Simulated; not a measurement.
## Lattice dynamics of W (Im-3m, 1 atom in the cell)

Aim: the vibrations of W (Im-3m, 1 atom in the cell), their spectra, and whether the structure is stable.

Calculated with an electronic-structure code; DFT PBEsol, scalar-relativistic, plane waves, PAW.

### Step 1. The starting structure

Symmetry: Im-3m, No. 229, cubic system. Conventional cell: a = 3.165 Å, b = 3.165 Å, c = 3.165 Å, α = 90.00°, β = 90.00°, γ = 90.00°. W has 8 W at 2.74 Å nearest.

Coordinates:

```cif
data_structure
_symmetry_space_group_name_H-M 'Im-3m'
_symmetry_Int_Tables_number 229
_cell_length_a 3.1647
_cell_length_b 3.1647
_cell_length_c 3.1647
_cell_angle_alpha 90.000
_cell_angle_beta 90.000
_cell_angle_gamma 90.000
_cell_volume 31.70
loop_
_atom_site_label
_atom_site_type_symbol
_atom_site_symmetry_multiplicity
_atom_site_Wyckoff_symbol
_atom_site_fract_x
_atom_site_fract_y
_atom_site_fract_z
_atom_site_occupancy
W1 W 2 a 0.00000 0.00000 0.00000 1
```

### Step 2. Relaxation

The cell and atoms are relaxed, since residual forces and stress would shift the frequencies.

input.yaml

```yaml
crystal:
  lattice:
    - [-1.582345, 1.582345, 1.582345]
    - [1.582345, -1.582345, 1.582345]
    - [1.582345, 1.582345, -1.582345]
  atoms:
    - { symbol: W, position: [0.0, 0.0, 0.0] }
kpoints:
  mp_grid: { grid: [22, 22, 22] }
hamiltonian:
  xc: pbesol
scf:
  occupations: { method: gaussian, width: 0.1 }
output:
  forces: true
  stress: true
  eigenvalues: true
  write_density: true
  write_potential: true
  elf: true
  volumetric_format: npy
relax:
  adjacent_minimum: "off"
  f_tol: 0.005
  max_steps: 80
  cell: { stress_tol: 0.05 }
```

On the command line:

```bash
> dft run input.yaml --threads 4 --pin off --max-ram 7168MiB --backend cpu --events-out ev --progress --plain --runs-dir out
```

Numbers of over 12 decimals in the logs are rounded to 6 here.

Output:

```text
Engine: dft, x86_64-unknown-linux-gnu
Pseudopotentials: kind: paw
Pseudopotential: W, paw, valence charge 14, recommended cutoff 420 eV (normal), W.paw
Functional definition: PBEsol
  exchange = pbesol_x
  correlation = pbesol_c
Crystal: 1 atoms, lattice volume = 15.848 Å³
Basis set: ecut = 420 eV, 321 PW (Γ), exchange–correlation on 40×40×40 points (8 copies of the dense FFT grid, shifted against one another)
Bands: 11, of which v1, the nominal top of the filled ones, is band 7 counted from 1 (6 counted from 0)
Symmetry: 48 space group operations
Space group: Im-3m (ITA 229), of the structure as read, at distance tolerance 2.5e-5 Å
k-points: 328 of 10648
Non-local potential: W, projectors of the file, l = 0: 3, l = 1: 2, l = 2: 2, l = 3: 1
PAW form: soft (Blöchl's): semilocal exchange-correlation on the pseudo side does not see the compensation charge
PAW frozen core: W, regenerated for the run's functional, and the local potential with it (the file was generated under x = pbe(κ = 0.804, μ = 0.219515), c = pbe(β = 0.066725))
PAW one-centre angular grid: W, 590 points (default); XC on 64 Gauss nodes
Initial density: superposition of atomic densities (neutral atoms: chi_scale 0, normalization atom), corrected by the library's trained network
Initial wavefunctions: pseudopotential atomic-orbital guess
Functional: x = pbesol(κ = 0.804, μ = 0.123457), c = pbesol(β = 0.046)
SCF iter   1: F=—  HF=-10256.563293 eV  |F-HF|=—  |Δ(HF+E_count)|=         —  Δρ=1.86e-3  dr2=1.04e-4  ethr=1.77e-3  ⟨swp⟩=5.0  Hψ=18943  notcnv=0
preconditioner: auto → none  [metal: Δε(μ)=0.018 eV  Ē_g=9.058 eV  σ=0.100 eV  W_gap=0.10  n_scr=0 (ndim 8)  ℏωp=22.8 eV  f_vac=0.000  D(μ)=0.58/eV (n_scr^D=0)]
SCF iter   2: F=—  HF=-10256.563039 eV  |F-HF|=—  |Δ(HF+E_count)|=   2.54e-4  Δρ=9.83e-4  dr2=3.12e-5  ethr=7.42e-7  ⟨swp⟩=2.1  Hψ=8210  notcnv=0
SCF iter   3: F=—  HF=-10256.563075 eV  |F-HF|=—  |Δ(HF+E_count)|=   3.57e-5  Δρ=2.47e-4  dr2=5.12e-6  ethr=2.23e-7  ⟨swp⟩=2.0  Hψ=5309  notcnv=0
SCF iter   4: F=—  HF=-10256.563074 eV  |F-HF|=—  |Δ(HF+E_count)|=   5.66e-7  Δρ=6.80e-5  dr2=5.53e-7  ethr=3.66e-8  ⟨swp⟩=2.3  Hψ=4719  notcnv=0
iter 5 did not close the SCF: its close was put off for the readings that it lacked (scf_convergence_deferred on its scf_iter line)
SCF iter   5: F=-10256.563074 eV  HF=-10256.563074 eV  |F-HF|=4.26e-8  |Δ(HF+E_count)|=   2.43e-7  Δρ=2.15e-5  dr2=5.05e-8  ethr=3.95e-9  ⟨swp⟩=3.0  Hψ=5931  notcnv=0
SCF iter   6: F=-10256.563074 eV  HF=-10256.563074 eV  |F-HF|=1.97e-9  |Δ(HF+E_count)|=   2.36e-8  Δρ=4.65e-6  dr2=2.35e-9  ethr=3.61e-10  ⟨swp⟩=5.8  Hψ=19252  notcnv=0
SCF 1 converged in 6 iterations: F = -10256.563074 eV  dr2 = 2.35e-9
  greatest PAW one-centre occupation: 1.000 electrons in one spin orbital (limit 2), on the W atom at site 0 (counted from 0), in its partial waves of l = 0
relax step   1: F+E_penalty+E_count = -10256.56307391 eV  Δ(F+E_penalty+E_count) = +0.000e0 eV  max|allowed force component| = 0.000e0 eV/Å  Δτ_max = 0.0000 Å  P = -3.021 GPa  Ω = 15.848 Å³  (6 SCF iters, dr2 threshold 1.00e-7 eV, accepted)
Crystal: 1 atoms, lattice volume = 15.290 Å³
Initial density: handed on by an earlier stage of this run
Initial wavefunctions: those handed on with the density
iter 1 solved again at ethr=4.62e-7 eV; its pass at ethr=3.10e-3 eV (dr2=6.47e-5 eV) is discarded
SCF iter   1: F=—  HF=-10256.553586 eV  |F-HF|=—  |Δ(HF+E_count)|=         —  Δρ=1.24e-3  dr2=6.68e-5  ethr=4.62e-7  ⟨swp⟩=2.3  Hψ=27075  notcnv=0
preconditioner: auto → none  [metal: Δε(μ)=0.017 eV  Ē_g=9.402 eV  σ=0.100 eV  W_gap=0.09  n_scr=0 (ndim 8)  ℏωp=23.3 eV  f_vac=0.000  D(μ)=0.62/eV (n_scr^D=0)]
SCF iter   2: F=—  HF=-10256.553624 eV  |F-HF|=—  |Δ(HF+E_count)|=   3.85e-5  Δρ=5.89e-4  dr2=1.09e-5  ethr=4.62e-7  ⟨swp⟩=2.5  Hψ=5708  notcnv=0
SCF iter   3: F=—  HF=-10256.553643 eV  |F-HF|=—  |Δ(HF+E_count)|=   1.86e-5  Δρ=9.79e-5  dr2=4.10e-7  ethr=7.81e-8  ⟨swp⟩=2.0  Hψ=3936  notcnv=0
SCF iter   4: F=-10256.553643 eV  HF=-10256.553643 eV  |F-HF|=1.19e-9  |Δ(HF+E_count)|=   3.67e-7  Δρ=6.56e-6  dr2=1.55e-9  ethr=7.14e-10  ⟨swp⟩=9.1  Hψ=24563  notcnv=0
SCF 2 converged in 4 iterations: F = -10256.553643 eV  dr2 = 1.55e-9
relax step   2: F+E_penalty+E_count = -10256.55364316 eV  Δ(F+E_penalty+E_count) = +9.431e-3 eV  max|allowed force component| = 0.000e0 eV/Å  Δτ_max = 0.0000 Å  P = +8.913 GPa  Ω = 15.290 Å³  energy of the carried Pulay correction = +2.184e-4 eV  (4 SCF iters, dr2 threshold 1.00e-7 eV, rejected (line search))
Crystal: 1 atoms, lattice volume = 15.703 Å³
iter 1 solved again at ethr=5.89e-7 eV; its pass at ethr=3.10e-3 eV (dr2=8.24e-5 eV) is discarded
SCF iter   1: F=—  HF=-10256.564531 eV  |F-HF|=—  |Δ(HF+E_count)|=         —  Δρ=9.22e-4  dr2=4.00e-5  ethr=5.89e-7  ⟨swp⟩=2.1  Hψ=25700  notcnv=0
preconditioner: auto → none  [metal: Δε(μ)=0.005 eV  Ē_g=9.146 eV  σ=0.100 eV  W_gap=0.03  n_scr=0 (ndim 8)  ℏωp=23.0 eV  f_vac=0.000  D(μ)=0.59/eV (n_scr^D=0)]
SCF iter   2: F=—  HF=-10256.564551 eV  |F-HF|=—  |Δ(HF+E_count)|=   2.02e-5  Δρ=4.35e-4  dr2=6.16e-6  ethr=2.86e-7  ⟨swp⟩=2.4  Hψ=5841  notcnv=0
SCF iter   3: F=—  HF=-10256.564561 eV  |F-HF|=—  |Δ(HF+E_count)|=   9.85e-6  Δρ=7.70e-5  dr2=2.47e-7  ethr=4.40e-8  ⟨swp⟩=2.0  Hψ=3936  notcnv=0
SCF iter   4: F=—  HF=-10256.564561 eV  |F-HF|=—  |Δ(HF+E_count)|=   1.62e-7  Δρ=4.51e-6  dr2=7.25e-10  ethr=1.76e-9  ⟨swp⟩=2.9  Hψ=5571  notcnv=0
SCF iter   5: F=-10256.564561 eV  HF=-10256.564561 eV  |F-HF|=1.82e-12  |Δ(HF+E_count)|=  5.35e-10  Δρ=1.96e-7  dr2=5.55e-12  ethr=1.00e-12  ⟨swp⟩=5.0  Hψ=16863  notcnv=0
SCF 3 converged in 5 iterations: F = -10256.564561 eV  dr2 = 5.55e-12
relax step   3: F+E_penalty+E_count = -10256.56456126 eV  Δ(F+E_penalty+E_count) = -1.487e-3 eV  max|allowed force component| = 0.000e0 eV/Å  Δτ_max = 0.0000 Å  P = -0.118 GPa  Ω = 15.703 Å³  energy of the carried Pulay correction = +5.604e-5 eV  (5 SCF iters, accepted)
[...]
relax step   4: F+E_penalty+E_count = -10256.56456565 eV  Δ(F+E_penalty+E_count) = -4.393e-6 eV  max|allowed force component| = 0.000e0 eV/Å  Δτ_max = 0.0000 Å  P = +0.002 GPa  Ω = 15.697 Å³  energy of the carried Pulay correction = +5.831e-5 eV  (2 SCF iters, dr2 threshold 3.49e-8 eV, accepted)
Initial wavefunctions: pseudopotential atomic-orbital guess (no wavefunctions were taken with the density)
iter 1 solved again at ethr=4.54e-8 eV; its pass at ethr=3.10e-3 eV (dr2=6.35e-6 eV) is discarded
SCF iter   1: F=—  HF=-10256.564506 eV  |F-HF|=—  |Δ(HF+E_count)|=         —  Δρ=2.12e-5  dr2=1.15e-8  ethr=4.54e-8  ⟨swp⟩=3.0  Hψ=29311  notcnv=0
SCF iter   2: F=—  HF=-10256.564505 eV  |F-HF|=—  |Δ(HF+E_count)|=   2.91e-7  Δρ=9.81e-6  dr2=2.09e-9  ethr=8.22e-11  ⟨swp⟩=2.3  Hψ=5853  notcnv=0
SCF iter   3: F=—  HF=-10256.564505 eV  |F-HF|=—  |Δ(HF+E_count)|=  9.60e-10  Δρ=9.55e-7  dr2=2.86e-11  ethr=1.49e-11  ⟨swp⟩=3.0  Hψ=5849  notcnv=0
SCF iter   4: F=-10256.564505 eV  HF=-10256.564505 eV  |F-HF|=1.82e-12  |Δ(HF+E_count)|=  2.00e-11  Δρ=1.59e-7  dr2=9.22e-13  ethr=1.00e-12  ⟨swp⟩=6.1  Hψ=15071  notcnv=0
SCF 5 converged in 4 iterations: F = -10256.564505 eV  dr2 = 9.22e-13
relax step   5: F+E_penalty+E_count = -10256.56450545 eV  Δ(F+E_penalty+E_count) = +6.020e-5 eV  max|allowed force component| = 0.000e0 eV/Å  Δτ_max = 0.0000 Å  P = +0.002 GPa  Ω = 15.697 Å³  stress off target by 1.87e-3 GPa  SCF on the basis re-selected at this cell (its energy is not comparable with the rows above)  (4 SCF iters)
basis re-selected at this cell: Δ(F+E_penalty+E_count) = +6.020e-5 eV, ΔP = +0.000 GPa vs the last step (what re-selecting the basis moved, of the pressure what is left beyond the Pulay correction that the steps carried, after the strain that the cell walked since its last selection, with what the two solves' SCF thresholds leave and, on support functions, any second-order correction that the steps lacked; it is no measure of the basis error at this ecutwfc). This SCF's stress stands 1.87e-3 GPa from its target on what of the cell is left free (relax.cell.stress_tol is 5.00e-2 GPa) and its largest allowed force component is 0.00e0 eV/Å (relax.f_tol is 5.00e-3 eV/Å): [rest of the remark cut]
SCF converged after 4 iterations
Free energy (F): -10256.564505 eV
Harris-Foulkes:  -10256.564505 eV  (|F-HF|=1.82e-12)
Internal energy: -10256.561543 eV  (E = F + TS)
E sigma→0 (E₀):  -10256.563024 eV
Entropy (-TS):   -0.002963 eV (-2.963 meV/atom)
Fermi energy:    22.701741 eV
--- Per-component energies (eV) ---
  E_band       = -80.175420
  E_kinetic    = 450.711361
  E_local      = -594.247316  (includes V_loc(G=0)·N_el)
  E_nonlocal   = 3.007209
  E_hartree    = 213.198753
  E_xc         = -265.429658
  E_vxc        = -238.903282  (∫ρ·V_xc dr)
  E_paw        = -8436.071613  (= ΣΔE_a)
  E_vpaw       = -127.140853  (= ΣTr[D̂ρ^β])
  E_aug_tail   = -0.000058  (compensation charges beyond the density's cutoff)
  E_ewald      = -1627.952014
  E_core_change = 0.221792  (= ΣΔE_core)
  E_smearing   = -0.002963  (= −TS)
  E_closure    = 0.000000  (closes the sum)
  Σ components = -10256.564505   (vs F -10256.564505, Δ=0.00e0)
--- Forces (eV/Å), atoms counted from 1 ---
  atom   1  W      0.00000000    -0.00000000     0.00000000
  max |Σ_I F_I| component: 2.26e-31 eV/Å
--- Stress (GPa, compression-positive) ---
        0.001874       0.000000      -0.000000
       -0.000000       0.001874      -0.000000
       -0.000000       0.000000       0.001874
  P = ⅓ Tr σ = 0.0019 GPa (0.019 kbar)
--- Band table (eV; the first three rows and the last of 328) ---
  k-point 0: bands = [... 3 lower, -14.9460, 13.0049, 21.4394, 21.4394, 21.4394, 24.9468, 24.9468, 37.2462]
  k-point 1: bands = [... 3 lower, -14.9462, 13.1071, 21.3769, 21.4267, 21.5380, 24.8435, 24.9476, 37.3343]
  k-point 2: bands = [... 3 lower, -14.9467, 13.4059, 21.1999, 21.3754, 21.8317, 24.5958, 24.9534, 37.5721]
  k-point 327: bands = [... 3 lower, -15.8820, 16.7666, 16.7666, 27.9394, 27.9394, 27.9394, 31.0295, 31.0295]
--- Relaxed structure (4 steps of the walk, 3 accepted, 1 SCFs on fresh bases) ---
  F+E_penalty+E_count = -10256.56450545 eV   max|allowed force component| = 0.000e0 eV/Å   (the final SCF, on the basis selected at the relaxed cell)
  cell:  # Å, volume = 15.6967 Å³
    - [-1.577307, 1.577307, 1.577307]
    - [1.577307, -1.577307, 1.577307]
    - [1.577307, 1.577307, -1.577307]
  atoms:
    - { symbol: W, position: [0.0, 0.0, 0.0] }
```

Run time: 3 s. Hardware: 4 threads of AMD EPYC 9R14 (Zen 4), shared host; peak memory 0.43 GiB.

The steps of the relaxation:

```
step  energy less that of the first step (eV)  largest force component (eV/Å)  pressure (GPa)  volume (Å³)
   1                                   0.0000                          0.0000           -3.02        15.85
   2                                   0.0094                          0.0000            8.91        15.29
   3                                  -0.0015                          0.0000           -0.12        15.70
   4                                  -0.0015                          0.0000            0.00        15.70
  5*                                  -0.0014                          0.0000            0.00        15.70
```

Relaxation steps marked * repeat the geometry before them on a plane-wave basis chosen anew for their cell, so energy and pressure can jump there. Relaxation step 2 was tried and not accepted.

```
conventional cell, symmetrised  before  after  change
                         a (Å)   3.165  3.155  -0.3 %
                         b (Å)   3.165  3.155  -0.3 %
                         c (Å)   3.165  3.155  -0.3 %
              volume (Å³/atom)   15.85  15.70  -1.0 %
```

Final coordinates:

```
W
1.0
    -1.57731    1.57731    1.57731
     1.57731   -1.57731    1.57731
     1.57731    1.57731   -1.57731
W
1
Direct
  0.00000 0.00000 0.00000
```

Numbers from this step:

```
pressure          : 0.001874 GPa
volume per atom   : 15.70 Å³
gap on the k-mesh : 0 eV
```

ELF in the ac plane of the conventional cell at fractional y = 0.000, with atoms of W within 0.2 Å of it. It is the smooth field of the valence electrons, not physical close to the nuclei.

Ten even steps from '0' (0.09) to '9' (0.68), each cell a mean:
```
26972134313895
89962245423799
88643456532478
43334566653233
11245666665321
23456655566543
45666655566654
34566655566543
12345666665421
22234566654322
77533466543467
99952356423699
47972245313896
04972134214882
```
Columns run along a (3.2 Å), rows up along c (3.2 Å), edges of the conventional cell, whose origin can differ from the input's. Atoms in or near the plane, at fractional coordinates: W at (0.00, 0.00).

Electrostatic potential energy in the ac plane of the conventional cell at fractional y = 0.000, with atoms of W within 0.2 Å of it. With pseudopotentials it is smooth inside the atoms' cores, unlike the true potential.

Ten even steps from '_' (-48 eV) to '@' (24 eV), each cell a mean:
```
____..==##@@@@@@@@%%**--..__
__..--++##@@@@@@@@%%##==::..
----++##%%@@@@@@@@@@%%**==--
****##%%@@@@@@@@@@@@@@%%##**
%%%%@@@@@@@@@@@@@@@@@@@@%%%%
@@@@@@@@@@@@@@@@@@@@@@@@@@@@
@@@@@@@@@@@@@@@@@@@@@@@@@@@@
@@@@@@@@@@@@@@@@@@@@@@@@@@@@
%%@@@@@@@@@@@@@@@@@@@@@@@@@@
**##%%%%@@@@@@@@@@@@@@%%####
--==**##%%@@@@@@@@@@%%##++==
..::--**%%@@@@@@@@@@##++--..
____::==##@@@@@@@@%%**--..__
____..--**%%@@@@@@%%**--____
```
Columns run along a (3.2 Å; values clipped at the 3rd and 97th percentile), rows up along c (3.2 Å), edges of the conventional cell, whose origin can differ from the input's. Atoms in or near the plane, at fractional coordinates: W at (0.00, 0.00).

Valence density in the ac plane of the conventional cell at fractional y = 0.000, with atoms of W within 0.2 Å of it. It is the smooth field of the valence electrons, not physical close to the nuclei.

Values in e/Å³, 14 rows by 14 columns, each cell a mean:
```
4.7 5.1 4.3 2.2 0.8 0.4 0.3 0.3 0.3 0.4 1.1 2.8 4.8 5.1
5.0 4.7 3.3 1.6 0.7 0.4 0.3 0.3 0.3 0.4 0.8 2.1 3.9 4.8
3.1 2.7 1.7 0.9 0.5 0.3 0.3 0.3 0.3 0.4 0.5 1.1 2.1 2.8
1.2 1.0 0.7 0.5 0.4 0.3 0.3 0.3 0.3 0.3 0.4 0.5 0.8 1.1
0.5 0.4 0.4 0.4 0.3 0.3 0.3 0.3 0.3 0.3 0.3 0.4 0.4 0.4
0.3 0.3 0.3 0.3 0.3 0.3 0.3 0.3 0.3 0.3 0.3 0.3 0.3 0.3
0.3 0.3 0.3 0.3 0.3 0.3 0.3 0.3 0.3 0.3 0.3 0.3 0.3 0.3
0.3 0.3 0.3 0.3 0.3 0.3 0.3 0.3 0.3 0.3 0.3 0.3 0.3 0.3
0.4 0.4 0.3 0.3 0.3 0.3 0.3 0.3 0.3 0.3 0.3 0.3 0.4 0.4
0.9 0.8 0.6 0.4 0.4 0.3 0.3 0.3 0.3 0.3 0.4 0.5 0.7 0.8
2.4 2.1 1.4 0.7 0.4 0.3 0.3 0.3 0.3 0.4 0.5 0.9 1.6 2.2
4.6 4.1 2.8 1.4 0.6 0.3 0.3 0.3 0.3 0.4 0.7 1.7 3.3 4.3
4.9 5.2 4.1 2.1 0.8 0.4 0.3 0.3 0.3 0.4 1.0 2.7 4.7 5.1
4.0 4.9 4.6 2.4 0.9 0.4 0.3 0.3 0.3 0.5 1.2 3.1 5.0 4.7
```
Columns run along a (3.2 Å), rows up along c (3.2 Å), edges of the conventional cell, whose origin can differ from the input's. Atoms in or near the plane, at fractional coordinates: W at (0.00, 0.00).

In this step the volume went from 15.85 to 15.70 Å³/atom.

### Step 3. Tight relaxation

Phonons need a cell at rest on their own settings, so the relaxation is repeated with tight tolerances on forces and stress on the k mesh and occupations of the first response run.

input.yaml

```yaml
crystal:
  lattice:
    - [-1.5773068748, 1.5773068748, 1.5773068748]
    - [1.5773068748, -1.5773068748, 1.5773068748]
    - [1.5773068748, 1.5773068748, -1.5773068748]
  atoms:
    - { symbol: W, position: [0.0, 0.0, 0.0] }
kpoints:
  mp_grid: { grid: [24, 24, 24] }
hamiltonian:
  xc: pbesol
scf:
  occupations: { method: methfessel_paxton, width: 0.2 }
output:
  forces: true
  stress: true
  eigenvalues: true
relax:
  adjacent_minimum: "off"
  f_tol: 0.001
  max_steps: 60
  cell: { stress_tol: 0.01 }
```

Output:

```text
[...]
Crystal: 1 atoms, lattice volume = 15.697 Å³
Basis set: ecut = 420 eV, 321 PW (Γ), exchange–correlation on 40×40×40 points (8 copies of the dense FFT grid, shifted against one another)
Bands: 11, of which v1, the nominal top of the filled ones, is band 7 counted from 1 (6 counted from 0)
Symmetry: 48 space group operations
[...]
k-points: 413 of 13824
[...]
k-point 412: bands = [... 3 lower, -15.8698, 16.7751, 16.7751, 27.9546, 27.9546, 27.9546, 31.0451, 31.0451]
--- Relaxed structure (3 steps of the walk, 2 accepted, 1 SCFs on fresh bases) ---
[...]
cell:  # Å, volume = 15.6894 Å³
    - [-1.577062, 1.577062, 1.577062]
    - [1.577062, -1.577062, 1.577062]
    - [1.577062, 1.577062, -1.577062]
  atoms:
    - { symbol: W, position: [0.0, 0.0, 0.0] }
[key lines of the parts left out:]
SCF converged after 4 iterations
Free energy (F): -10256.567187 eV
Fermi energy:    22.770272 eV
P = ⅓ Tr σ = -0.0000 GPa (-0.000 kbar)
```

Elapsed: 3.1 s, on 4 threads; peak memory 0.43 GiB.

Little changed from the start: no atom moved by 0.005 Å and no cell edge by 0.1 %.

Numbers from this step:

```
pressure        : -3.43e-5 GPa
volume per atom : 15.69 Å³
```

The forces vanish by symmetry and the pressure is 0.000 GPa, within the tolerances set. The cell now holds 15.69 Å³/atom.

(Part 1 of 2 ends here.)

[Logs are printed without paths, hosts, clocks, repeated set-up lines and the standing remarks that a program may print on its own settings, such as how far it seeks lower states.]

[Hosts, paths, dates, database ids (printed as entryN), source tags and the programs' standing remarks are cut or masked in the printed files.]
